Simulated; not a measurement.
## Magnetic state of CrI2 monolayer from several starts

Does CrI2 monolayer prefer parallel or opposed moments?

Program: an electronic-structure code. Level of theory: PBEsol with U = 2.1 eV on Cr d; plane-wave spin-polarised DFT, collinear, PAW, self-consistent single point; PAW set soft_1. Results are calculated unless marked as measured.

### 1. The structure

The cell holds 3 atoms: 1 Cr and 2 I. Cell: a = 4.403 Å, b = 3.947 Å, c = 18.266 Å, α = 90.0°, β = 90.0°, γ = 116.6°. It derives from CrI2. one layer cut from the bulk crystal, unrelaxed, 15 A of vacuum. Vacuum lies along c.

Coordinates:

```cif
data_structure
_symmetry_space_group_name_H-M 'P 1'
_symmetry_Int_Tables_number 1
_cell_length_a 4.4025
_cell_length_b 3.9470
_cell_length_c 18.2658
_cell_angle_alpha 90.000
_cell_angle_beta 90.000
_cell_angle_gamma 116.632
_cell_volume 283.72
loop_
_atom_site_label
_atom_site_type_symbol
_atom_site_fract_x
_atom_site_fract_y
_atom_site_fract_z
_atom_site_occupancy
Cr1 Cr 0.00000 0.00000 0.50000 1
I2 I 0.25028 0.62514 0.41060 1
I3 I 0.74972 0.37486 0.58940 1
```

### 2. Order 1, typed as ferro +

A self-consistent run from these starting moments shows which magnetic state they lead to.

All moments start parallel, the simplest order.

Input file input.yaml:

```yaml
crystal:
  lattice:
    - [4.402547, 0.0, 0.0]
    - [-1.769265, 3.528207, 0.0]
    - [0.0, 0.0, 18.26583]
  atoms:
    - { symbol: Cr, position: [0.0, 0.0, 0.5], spin: 3.0 }
    - { symbol: I, position: [0.250276, 0.625138, 0.410603] }
    - { symbol: I, position: [0.749724, 0.374862, 0.589397] }
magnetization:
  spin_polarized: true
kpoints:
  mp_grid: { grid: [6, 6, 1] }
hamiltonian:
  xc: pbesol
  hubbard:
    sites: [{ species: Cr, l: d, u_eff: 2.1 }]
    projectors: ortho-atomic
  pseudopotentials: { kind: paw, paw: { folder: soft_1 }, xc_functional: pbe }
scf:
  occupations: { method: fermi_dirac, width: 0.1 }
checkpoint:
  write: ground.run
  compress: false
  write_wavefunctions: false
  write_every: 100000
```

Command:

```bash
> dft run input.yaml --threads 4 --pin off --max-ram 8192MiB --backend cpu --events-out ev --progress --plain --runs-dir out
```

Numbers of over 12 decimals in the logs are rounded to 6 here.

What it wrote:

```text
Engine: dft, aarch64-unknown-linux-gnu
Pseudopotentials: kind: paw
Pseudopotential: Cr, paw, valence charge 14, recommended cutoff 420 eV (normal), soft_1/Cr.paw
Pseudopotential: I, paw, valence charge 17, recommended cutoff 420 eV (normal), soft_1/I.paw
Functional definition: PBEsol
  exchange = pbesol_x
  correlation = pbesol_c
Crystal: 3 atoms, lattice volume = 283.725 Å³
Basis set: ecut = 420 eV, 5567 PW (Γ)
Bands: 31, of which v1, the nominal top of the filled ones, is band 24 counted from 1 (23 counted from 0)
Symmetry: 4 space group operations
Space group: C2/m (ITA 12), of the structure as read, at distance tolerance 6.6e-5 Å
Magnetic group: BNS 12.58 (UNI 65), of the structure as read, at distance tolerance 6.6e-5 Å
k-points: 13 of 36
Non-local potential: Cr, projectors of the file, l = 0: 3, l = 1: 2, l = 2: 3, l = 3: 1
Non-local potential: I, projectors of the file, l = 0: 2, l = 1: 2, l = 2: 2, l = 3: 1
PAW form: soft (Blöchl's): semilocal exchange-correlation on the pseudo side does not see the compensation charge
PAW frozen core: Cr, regenerated for the run's functional, and the local potential with it (the file was generated under x = pbe(κ = 0.804, μ = 0.219515), c = pbe(β = 0.066725))
PAW frozen core: I, regenerated for the run's functional, and the local potential with it (the file was generated under x = pbe(κ = 0.804, μ = 0.219515), c = pbe(β = 0.066725))
PAW one-centre angular grid: Cr, 590 points (default); XC on 64 Gauss nodes
PAW one-centre angular grid: I, 590 points (default); XC on 64 Gauss nodes
Initial density: superposition of atomic densities (neutral atoms: chi_scale 0, normalization atom)
Starting moments: Σ|m| = 3 μB on 1 of 3 sites
Initial wavefunctions: pseudopotential atomic-orbital guess
Functional: x = pbesol(κ = 0.804, μ = 0.123457), c = pbesol(β = 0.046)
SCF iter   1: F=—  HF=-18213.391599 eV  |F-HF|=—  |Δ(HF+E_count)|=         —  Δρ=1.96e-2 (↑1.69e-2 ↓1.96e-2)  dr2=2.79e0  dr2_m=3.42e-1  M=4.000 μB ∫|m|=4.139 μB  β_m=1.00  ethr=3.10e-3  ⟨swp⟩=11.0  Hψ=4488  notcnv=0
preconditioner: auto → none  [metal: Δε(μ)=0.224 eV  Ē_g=8.755 eV  σ=0.100 eV  W_gap=0.49  n_scr=44 (ndim 8)  ℏωp=9.9 eV  f_vac=0.628  D(μ)=1.18/eV (n_scr^D=4)  sad-step TF]
SCF iter   2: F=—  HF=-18213.558707 eV  |F-HF|=—  |Δ(HF+E_count)|=   1.67e-1  Δρ=8.95e-3 (↑5.98e-3 ↓8.95e-3)  dr2=4.43e-1  dr2_m=5.32e-2  M=4.000 μB ∫|m|=4.381 μB  β_m=1.00  ethr=3.10e-3  ⟨swp⟩=3.1  Hψ=1643  notcnv=0  defer=18
preconditioner: auto → Resta (q_TF=auto, 2.029 Å⁻¹)  ε∞=2.3  [insulator: Δε(μ)=0.675 eV  Ē_g=8.784 eV  σ=0.100 eV  W_gap=0.93  n_scr=44 (ndim 8)  ℏωp=9.9 eV  f_vac=0.630  D(μ)=0.18/eV (n_scr^D=0)  ε∞_Penn≈2.3  vacuum switching on, ρ_ref=5.6e-3 e/Å³]
spin=Collinear: Resta preconditioning applied to the charge; magnetization (m = ρ↑ − ρ↓) channel mixes plain (no charge-response kernel on spin).
SCF iter   3: F=—  HF=-18213.592994 eV  |F-HF|=—  |Δ(HF+E_count)|=   3.43e-2  Δρ=4.17e-3 (↑4.17e-3 ↓3.34e-3)  dr2=6.56e-2  dr2_m=1.23e-2  M=4.000 μB ∫|m|=4.470 μB  β_m=1.00  ethr=9.23e-4  ⟨swp⟩=2.6  Hψ=1193  notcnv=0  defer=18
SCF iter   4: F=—  HF=-18213.661400 eV  |F-HF|=—  |Δ(HF+E_count)|=   6.84e-2  Δρ=8.16e-4 (↑8.16e-4 ↓7.47e-4)  dr2=7.29e-3  dr2_m=8.74e-5  M=4.000 μB ∫|m|=4.481 μB  β_m=1.00  ethr=1.37e-4  ⟨swp⟩=2.3  Hψ=1583  notcnv=0  defer=18
SCF iter   5: F=—  HF=-18213.730401 eV  |F-HF|=—  |Δ(HF+E_count)|=   6.90e-2  Δρ=1.07e-3 (↑1.07e-3 ↓3.09e-4)  dr2=4.00e-3  dr2_m=6.74e-4  M=4.000 μB ∫|m|=4.498 μB  β_m=1.00  ethr=1.52e-5  ⟨swp⟩=2.1  Hψ=1278  notcnv=0  defer=18
SCF iter   6: F=—  HF=-18213.761505 eV  |F-HF|=—  |Δ(HF+E_count)|=   3.11e-2  Δρ=1.85e-4 (↑1.85e-4 ↓1.62e-4)  dr2=1.04e-4  dr2_m=3.59e-5  M=4.000 μB ∫|m|=4.487 μB  β_m=0.30  ethr=8.32e-6  ⟨swp⟩=2.2  Hψ=1294  notcnv=0  defer=18
SCF iter   7: F=—  HF=-18213.779684 eV  |F-HF|=—  |Δ(HF+E_count)|=   1.82e-2  Δρ=1.71e-4 (↑1.71e-4 ↓1.16e-4)  dr2=5.07e-5  dr2_m=3.61e-5  M=4.000 μB ∫|m|=4.483 μB  β_m=0.30  ethr=2.16e-7  ⟨swp⟩=2.3  Hψ=1431  notcnv=0  defer=18
Mixer restart at iter 7: flushing history
spin-set hold released at iteration 7 (site moments contracting): the magnetisation degrees of freedom join the quasi-Newton model from the next iteration; the mixer history was flushed
SCF iter   8: F=—  HF=-18213.788874 eV  |F-HF|=—  |Δ(HF+E_count)|=   9.19e-3  Δρ=1.96e-4 (↑1.96e-4 ↓8.92e-5)  dr2=6.41e-5  dr2_m=4.25e-5  M=4.000 μB ∫|m|=4.479 μB  β_m=0.65  ethr=1.06e-7  ⟨swp⟩=2.0  Hψ=1427  notcnv=0  defer=18
SCF iter   9: F=—  HF=-18213.798428 eV  |F-HF|=—  |Δ(HF+E_count)|=   9.55e-3  Δρ=1.35e-4 (↑1.35e-4 ↓7.91e-5)  dr2=8.77e-5  dr2_m=1.52e-5  M=4.000 μB ∫|m|=4.468 μB  β_m=0.67  ethr=1.06e-7  ⟨swp⟩=3.1  Hψ=1616  notcnv=0  defer=18
SCF iter  10: F=—  HF=-18213.798461 eV  |F-HF|=—  |Δ(HF+E_count)|=   3.31e-5  Δρ=1.83e-4 (↑1.83e-4 ↓2.92e-5)  dr2=1.35e-4  dr2_m=2.09e-5  M=4.000 μB ∫|m|=4.463 μB  β_m=0.59  ethr=1.06e-7  ⟨swp⟩=2.2  Hψ=1438  notcnv=0  defer=18
SCF iter  11: F=—  HF=-18213.798451 eV  |F-HF|=—  |Δ(HF+E_count)|=   1.01e-5  Δρ=2.95e-5 (↑2.95e-5 ↓2.62e-5)  dr2=3.29e-7  dr2_m=1.89e-6  M=4.000 μB ∫|m|=4.463 μB  β_m=0.78  ethr=1.06e-7  ⟨swp⟩=2.1  Hψ=1322  notcnv=0  defer=18
SCF iter  12: F=—  HF=-18213.798456 eV  |F-HF|=—  |Δ(HF+E_count)|=   4.77e-6  Δρ=1.69e-5 (↑1.69e-5 ↓6.25e-6)  dr2=4.87e-7  dr2_m=3.01e-7  M=4.000 μB ∫|m|=4.461 μB  β_m=0.79  ethr=2.08e-10  ⟨swp⟩=4.0  Hψ=2315  notcnv=0
SCF iter  13: F=-18213.798456 eV  HF=-18213.798456 eV  |F-HF|=1.30e-8  |Δ(HF+E_count)|=   5.76e-8  Δρ=2.58e-6 (↑2.58e-6 ↓1.83e-6)  dr2=2.56e-8  dr2_m=1.11e-8  M=4.000 μB ∫|m|=4.461 μB  ethr=2.08e-10  ⟨swp⟩=1.0  Hψ=2353  notcnv=0
SCF 1 converged in 13 iterations: F = -18213.798456 eV  dr2 = 2.56e-8
  greatest PAW one-centre occupation: 1.000 electrons in one spin orbital (limit 2), on the Cr atom at site 0 (counted from 0), in its partial waves of l = 0
SCF converged after 13 iterations
Magnetization: 4.0000 μB (26.0000 up, 22.0000 down)
Absolute magnetization: 4.4551 μB (∫|ρ↑−ρ↓|, with the PAW one-centre terms)
Spin contamination: 0.0918 ħ² per cell (⟨S²⟩ above its minimum at these occupations)
Per-site moments (μB) at R_I (Å): [(3.722825, 1.132022), (-0.067422, 1.132022), (-0.067422, 1.132022)]
Free energy (F): -18213.798456 eV
Harris-Foulkes:  -18213.798456 eV  (|F-HF|=1.30e-8)
Internal energy: -18213.796105 eV  (E = F + TS)
E sigma→0 (E₀):  -18213.797280 eV
Entropy (-TS):   -0.002351 eV (-0.784 meV/atom)
Fermi energy:    -0.675728 eV
--- Per-component energies (eV) ---
  E_band       = -1421.819770
  E_kinetic    = 617.697836
  E_local      = -27412.746635  (includes V_loc(G=0)·N_el)
  E_nonlocal   = 288.668171
  E_hartree    = 13195.216987
  E_xc         = -325.392751
  E_vxc        = -363.377327  (∫ρ·V_xc dr)
  E_hubbard    = 0.637427  (on-site DFT+U / exact-exchange correction)
  E_vhub       = -3.764934  (the Hubbard potential's part of the band-sum identity)
  E_paw        = -10606.031610  (= ΣΔE_a)
  E_vpaw       = -938.742455  (= ΣTr[D̂ρ^β])
  E_aug_tail   = -0.004089  (compensation charges beyond the density's cutoff)
  E_ewald      = 6027.174289
  E_core_change = 0.984271  (= ΣΔE_core)
  E_smearing   = -0.002351  (= −TS)
  E_closure    = -0.000000  (closes the sum)
  Σ components = -18213.798456   (vs F -18213.798456, Δ=0.00e0)
Occupation matrices written to <dir>
```

Wall time 4 s (4 threads of Arm Neoverse V2, shared host); peak memory 0.67 GiB.

The column dr2 measures how far the density is from self-consistency, as an energy; F and HF (Harris–Foulkes) agree once it is small.

Site moment by atom:

```csv
atom,site moment (μB)
Cr1,3.72
I2,-0.07
I3,-0.07
```

The run ends ferromagnetic, with moments up to 3.72 μB.

### 3. Start 2: antiferro q=(0,1/2,0) +−

Wavevectors q are in fractions of the reciprocal vectors of the first cell as typed.

Opposed moments come next; the k mesh has the same density, so that energies compare.

To compare like with like, the orbital state of the lowest run so far is carried over.

The cell is doubled to 6 atoms to hold this order.

Input file input.yaml:

```yaml
crystal:
  lattice:
    - [4.402547, 0.0, 0.0]
    - [-3.53853, 7.056414, 0.0]
    - [0.0, 0.0, 18.26583]
  atoms:
    - { symbol: Cr, position: [0.0, 0.0, 0.5], spin: 3.0 }
    - { symbol: Cr, position: [0.0, 0.5, 0.5], spin: -3.0 }
    - { symbol: I, position: [0.250276, 0.312569, 0.410603] }
    - { symbol: I, position: [0.250276, 0.812569, 0.410603] }
    - { symbol: I, position: [0.749724, 0.187431, 0.589397] }
    - { symbol: I, position: [0.749724, 0.687431, 0.589397] }
magnetization:
  spin_polarized: true
kpoints:
  mp_grid: { grid: [6, 3, 1] }
hamiltonian:
  xc: pbesol
  hubbard:
    occupation_matrices:
      a0_more:
        matrix:
          - [0.9942, -0.0013, -0.0006, 0.0001, 0.0001]
          - [-0.0013, 0.9099, 0.1573, -0.0826, 0.0671]
          - [-0.0006, 0.1573, 0.6751, 0.1713, -0.1251]
          - [0.0001, -0.0826, 0.1713, 0.9028, 0.0651]
          - [0.0001, 0.0671, -0.1251, 0.0651, 0.9414]
      a0_less:
        matrix:
          - [0.0369, 0.006, 0.003, 0.0016, 0.0022]
          - [0.006, 0.0733, -0.0414, 0.0191, -0.0298]
          - [0.003, -0.0414, 0.135, -0.0566, 0.0345]
          - [0.0016, 0.0191, -0.0566, 0.0692, -0.0122]
          - [0.0022, -0.0298, 0.0345, -0.0122, 0.062]
    sites:
      - { site: 0, l: d, u_eff: 2.1, starting_ns: [{ spin: up, occupation_matrix: a0_more }, { spin: down, occupation_matrix: a0_less }] }
      - { site: 1, l: d, u_eff: 2.1, starting_ns: [{ spin: up, occupation_matrix: a0_less }, { spin: down, occupation_matrix: a0_more }] }
    projectors: ortho-atomic
  pseudopotentials: { kind: paw, paw: { folder: soft_1 }, xc_functional: pbe }
scf:
  occupations: { method: fermi_dirac, width: 0.1 }
  lower_state_search: "off"
checkpoint:
  write: ground.run
  compress: false
  write_wavefunctions: false
  write_every: 100000
```

What it wrote:

```text
[...]
Crystal: 6 atoms, lattice volume = 567.450 Å³
Basis set: ecut = 420 eV, 11107 PW (Γ)
Bands: 62, of which v1, the nominal top of the filled ones, is band 48 counted from 1 (47 counted from 0)
Symmetry: 2 space group operations
[...]
k-points: 10 of 18
[...]
Starting moments: Σ|m| = 6 μB on 2 of 6 sites
Starting magnetic order: antiferromagnet; a translation exchanges its spin sublattices: spin-degenerate at every k-point
[...]
SCF iter   1: F=—  HF=-36427.755373 eV  |F-HF|=—  |Δ(HF+E_count)|=         —  Δρ=1.96e-2 (↑1.96e-2 ↓1.96e-2)  dr2=6.55e0  dr2_m=7.38e-1  M=0.000 μB ∫|m|=8.015 μB  β_m=1.00  ethr=3.10e-3  ⟨swp⟩=12.8  Hψ=3320  notcnv=0  defer=7
[...]
SCF iter  10: F=-36427.591596 eV  HF=-36427.591596 eV  |F-HF|=1.32e-8  |Δ(HF+E_count)|=   4.88e-7  Δρ=1.96e-6 (↑1.96e-6 ↓1.96e-6)  dr2=4.64e-8  dr2_m=9.77e-9  M=0.000 μB ∫|m|=8.793 μB  ethr=1.04e-10  ⟨swp⟩=3.4  Hψ=1423  notcnv=0
SCF 1 converged in 10 iterations: F = -36427.591596 eV  dr2 = 4.64e-8
[...]
SCF converged after 10 iterations
Magnetization: 0.0000 μB (48.0000 up, 48.0000 down)
Absolute magnetization: 8.7683 μB (∫|ρ↑−ρ↓|, with the PAW one-centre terms)
[...]
Per-site moments (μB) at R_I (Å): [(3.699992, 1.132022), (-3.699992, 1.132022), (-0.00807465, 1.132022), (0.00807465, 1.132022), (0.00807465, 1.132022), (-0.00807465, 1.132022)]
Free energy (F): -36427.591596 eV
[...]
Internal energy: -36427.589248 eV  (E = F + TS)
E sigma→0 (E₀):  -36427.590422 eV
Entropy (-TS):   -0.002347 eV (-0.391 meV/atom)
Fermi energy:    -0.760556 eV
[...]
--- Specified on-site occupations, and those of the state reported ---
  electrons in the specified blocks: 9.5996 specified, 9.6112 found
  site 0 (l=d) ↑: largest change of an orbital's occupation 0.0056; electrons 4.4234 specified, 4.4199 found; spectral distance 0.0026
  site 1 (l=d) ↓: largest change of an orbital's occupation 0.0056; electrons 4.4234 specified, 4.4199 found; spectral distance 0.0026
[...]
Occupation matrices written to <dir>
```

Elapsed: 4.7 s, on 4 threads; peak memory 1.4 GiB.

Site moment by atom:

```csv
atom,site moment (μB)
Cr1,3.70
Cr2,-3.70
I3,-0.01
I4,0.01
I5,0.01
I6,-0.01
```

The run ends antiferromagnetic, with moments up to 3.70 μB, 0.886 meV an atom above the first run in free energy.

### 4. Start 3: antiferro q=(1/2,0,0) +−

A self-consistent run from these starting moments shows which magnetic state they lead to.

To compare like with like, the orbital state of the lowest run so far is carried over.

The cell is doubled to 6 atoms to hold this order.

This run holds the same structure in another cell (a 4.403 → 8.805 Å, b 7.894 → 3.947 Å).

input.yaml, the sections that differ from step 3:

```yaml
crystal:
  lattice:
    - [8.805094, 0.0, 0.0]
    - [-1.769265, 3.528207, 0.0]
    - [0.0, 0.0, 18.26583]
  atoms:
    - { symbol: Cr, position: [0.0, 0.0, 0.5], spin: 3.0 }
    - { symbol: Cr, position: [0.5, 0.0, 0.5], spin: -3.0 }
    - { symbol: I, position: [0.125138, 0.625138, 0.410603] }
    - { symbol: I, position: [0.625138, 0.625138, 0.410603] }
    - { symbol: I, position: [0.374862, 0.374862, 0.589397] }
    - { symbol: I, position: [0.874862, 0.374862, 0.589397] }
kpoints:
  mp_grid: { grid: [3, 6, 1] }
# magnetization, hamiltonian, scf, checkpoint: as in step 3
```

What it wrote:

```text
[...]
Free energy (F): -36427.607926 eV
[...]
Internal energy: -36427.606169 eV  (E = F + TS)
E sigma→0 (E₀):  -36427.607048 eV
Entropy (-TS):   -0.001758 eV (-0.293 meV/atom)
Fermi energy:    -0.794625 eV
[...]
--- Specified on-site occupations, and those of the state reported ---
  electrons in the specified blocks: 9.5996 specified, 9.6066 found
[...]
Occupation matrices written to <dir>
[key lines of the parts left out:]
SCF converged after 10 iterations
Magnetization: 0.0000 μB (48.0000 up, 48.0000 down)
```

Elapsed: 5.2 s, on 4 threads; peak memory 1.4 GiB; 20 s of CPU time.

Site moment by atom:

```
atom  site moment (μB)
 Cr1              3.71
 Cr2             -3.71
  I3             -0.08
  I4              0.08
  I5              0.08
  I6             -0.08
```

The run ends antiferromagnetic, with moments up to 3.71 μB, 1.84 meV an atom below the first run in free energy.

[end of part 1 of 2]

[Logs and program files are shortened in this print: banners, set-up blocks, solver, clock and traceback lines can be left out without a mark of their own.]

[Logs are printed without paths, hosts, clocks, repeated set-up lines and the standing remarks that a program may print on its own settings, such as how far it seeks lower states.]

[Hosts, paths, dates, database ids (printed as entryN), source tags and the programs' standing remarks are cut or masked in the printed files.]

[Where a cell is said to come from a database of computed structures, the database is the Materials Project.]
